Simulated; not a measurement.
**Predicting a coupling of RbMnF3 from a short series in U**

How does one exchange coupling of RbMnF3 follow the Hubbard U? One row of the series is withheld as a test of the fit.

Method: PBEsol with U = 4 eV on Mn d; plane-wave spin-polarised DFT, collinear, PAW, exchange couplings from one run's states; PAW set soft_1.

### 1. The starting structure

The structure is cubic, space group Pm-3m (No. 221). The conventional cell has a = 4.232 Å, b = 4.232 Å, c = 4.232 Å, α = 90.00°, β = 90.00°, γ = 90.00°. Nearest to Rb lie 12 F at 2.99 Å. Mn has 6 F at 2.12 Å nearest. F has 2 Mn at 2.12 Å and 4 Rb at 2.99 Å nearest. Farther neighbours and most contacts between anions are not listed.

### 2. The reference run

Contents of input.yaml:

```yaml
crystal:
  lattice:
    - [8.46494428, 0.0, 0.0]
    - [4.23247214, 4.23247214, 0.0]
    - [4.23247214, 0.0, 4.23247214]
  atoms:
    - { symbol: Rb, position: [0.0, 0.0, 0.0] }
    - { symbol: Rb, position: [0.5, 0.0, 0.0] }
    - { symbol: Mn, position: [0.75, 0.5, 0.5], spin: 4.2 }
    - { symbol: Mn, position: [0.25, 0.5, 0.5], spin: -4.2 }
    - { symbol: F, position: [0.0, 0.0, 0.5] }
    - { symbol: F, position: [0.5, 0.0, 0.5] }
    - { symbol: F, position: [0.0, 0.5, 0.0] }
    - { symbol: F, position: [0.5, 0.5, 0.0] }
    - { symbol: F, position: [0.5, 0.5, 0.5] }
    - { symbol: F, position: [0.0, 0.5, 0.5] }
magnetization:
  spin_polarized: true
kpoints:
  mp_grid: { grid: [3, 6, 6] }
  band_path:
    path:
      - [0.0, 0.0, 0.0]
      - [0.0, 0.5, 0.0]
      - [0.25, 0.625, 0.25]
      - [0.75, 0.75, 0.375]
      - [0.0, 0.0, 0.0]
      - [0.5, 0.5, 0.5]
      - [0.5, 0.75, 0.25]
    npoints: 11
hamiltonian:
  xc: pbesol
  hubbard:
    sites: [{ species: Mn, l: d, u_eff: 4.0, starting_ns: occupation_matrices }]
    projectors: ortho-atomic
  pseudopotentials: { kind: paw, paw: { folder: soft_1 }, xc_functional: pbe }
scf:
  occupations: { method: fermi_dirac, width: 0.05 }
  lower_state_search: "off"
output:
  write_bands: true
  eigenstates:
    nscf_kmesh: { grid: [3, 6, 6] }
    top_band: c90
    exchange_couplings: { magnetic: [{ species: Mn }] }
checkpoint:
  read: ground.run
```

Started as:

```bash
> dft run input.yaml --threads 4 --pin off --max-ram 8192MiB --backend cpu --events-out ev --progress --plain --runs-dir out
```

Numbers of over 12 decimals in the logs are rounded to 6 here.

Log:

```text
[...]
k-point 1 ↑: bands = [... 41 lower, 3.7456, 3.7456, 5.0460, 5.0558, 9.8438, 11.2738, 11.2738, 11.2862, ... 11 higher]
  k-point 2 ↑: bands = [... 41 lower, 3.8859, 3.8859, 4.8768, 5.0474, 10.8170, 11.3045, 11.3117, 11.3117, ... 11 higher]
  k-point 9 ↓: bands = [... 41 lower, 3.8134, 3.8454, 5.0238, 5.1092, 11.2480, 11.3003, 11.3022, 11.3666, ... 11 higher]
Occupation matrices written to <dir>
[key lines of the parts left out:]
SCF converged after 13 iterations
Magnetization: 0.0000 μB (45.0000 up, 45.0000 down)
Free energy (F): -18981.480948 eV
Fermi energy:    7.358327 eV
```

Run time: 46 s. Hardware: 4 threads of Intel Xeon Platinum 8488C (Sapphire Rapids), shared host; peak memory 1.6 GiB; 2.9 min of CPU time.

The state is antiferromagnetic, the couplings are taken by the formula for constrained moments, and E = −Σ J_ij e_i·e_j over ordered pairs of unit vectors. The series follows the Mn–Mn pairs at 4.23 Å that are the strongest in this run. The other runs read the same saved state with another U_eff and converge it again.

### 3. The series

| U (eV) | J (meV) | mean-field temperature (K) | largest moment (μB) | cheapest rotation on the mesh | gap |
| --- | --- | --- | --- | --- | --- |
| 0 | -5.831 | 269 | 4.11 | not negative | open |
| 2 | -3.461 | 158 | 4.17 | not negative | open |
| 3 | -2.68 | 122 | 4.19 | not negative | open |
| 4 | -2.066 | 93.6 | 4.21 | not negative | open |
| 5 | ? | ? | ? | ? | ? |
| 6 | -1.184 | 53.1 | 4.24 | not negative | open |

The cheapest rotation is the lowest energy of a small turn of the moments; a negative one marks a state that is not the lowest by its couplings. Wanted: J at U = 5 eV.

### 4. The fit

As a first guess: antiferromagnetic exchange by virtual hops, direct or through an anion, goes as t²/(U + Δ) in its simplest form, with a hopping t and an offset Δ that U does not change. Then 1/|J| is a straight line in U: 1/|J| = a + b U.

| x = U | y = 1/\|J\| | x − x̄ | y − ȳ | fit |
| --- | --- | --- | --- | --- |
| 0 | 0.1715 | -3 | -0.261 | 0.1003 |
| 2 | 0.2889 | -1 | -0.144 | 0.3217 |
| 3 | 0.3731 | 0 | -0.0593 | 0.4324 |
| 4 | 0.4840 | 1 | 0.0516 | 0.5432 |
| 6 | 0.8446 | 3 | 0.412 | 0.7646 |

With x̄ = 3 and ȳ = 0.4324, least squares gives b = Σ(x − x̄)(y − ȳ)/Σ(x − x̄)² = 0.1107 and a = ȳ − b x̄ = 0.1003. At x = 5 the line gives y = 0.6539, so J = -1.53 meV.

### 5. Results

| Property | Result |
| --- | --- |
| J predicted by the fit | -1.53 meV |
| J of the withheld run | -1.58 meV |
| mean-field temperature of the withheld run | 71.1 K |
| largest moment of the withheld run | 4.23 μB |
| its cheapest rotation and gap | not negative, open |

**Reading.** The fit predicts -1.53 meV, and the withheld run gave -1.58 meV: a miss of 3.0 %. The line holds the rows used within 72 % of J, so this law does not describe the series. No offset Δ is read from this fit. A straight line in J itself holds these rows as well or better (within 38 %), so the series does not single out the hopping form.

Caveats: Leaving out the upper third of the empty bands moves the rigid couplings by up to 6.5 % in these runs, a measure of how firm the rows are. Temperatures are mean-field values for classical spins, which lie above the model's own transition. Against total energies, these couplings put the other orders at 7.8 meV («antiferro q=(0,1/2,1/2) +−», self-consistent 7.4), 16 meV («antiferro q=(0,0,1/2) +−», self-consistent 16) and 25 meV («ferro +», self-consistent 25) a magnetic atom above «antiferro q=(1/2,1/2,1/2) +−» (free energies at a smearing of 0.05 eV; pairs out to 10.4 Å, the last 1 Å of which moves the sums by up to 0.0025 meV; q in fractions of the reciprocal vectors of the smallest cell). The cell is a computed entry of a database, at its computed volume; whether it is the phase that this substance takes at low temperature was not checked, so the results belong to this structure alone. The program's own search for lower states was off in the run that this rests on.

[Logs and program files are shortened in this print: banners, set-up blocks, solver, clock and traceback lines can be left out without a mark of their own.]

[Logs are printed without paths, hosts, clocks, repeated set-up lines and the standing remarks that a program may print on its own settings, such as how far it seeks lower states.]

[Hosts, paths, dates, database ids (printed as entryN), source tags and the programs' standing remarks are cut or masked in the printed files.]

[Where a cell is said to come from a database of computed structures, the database is the Materials Project.]
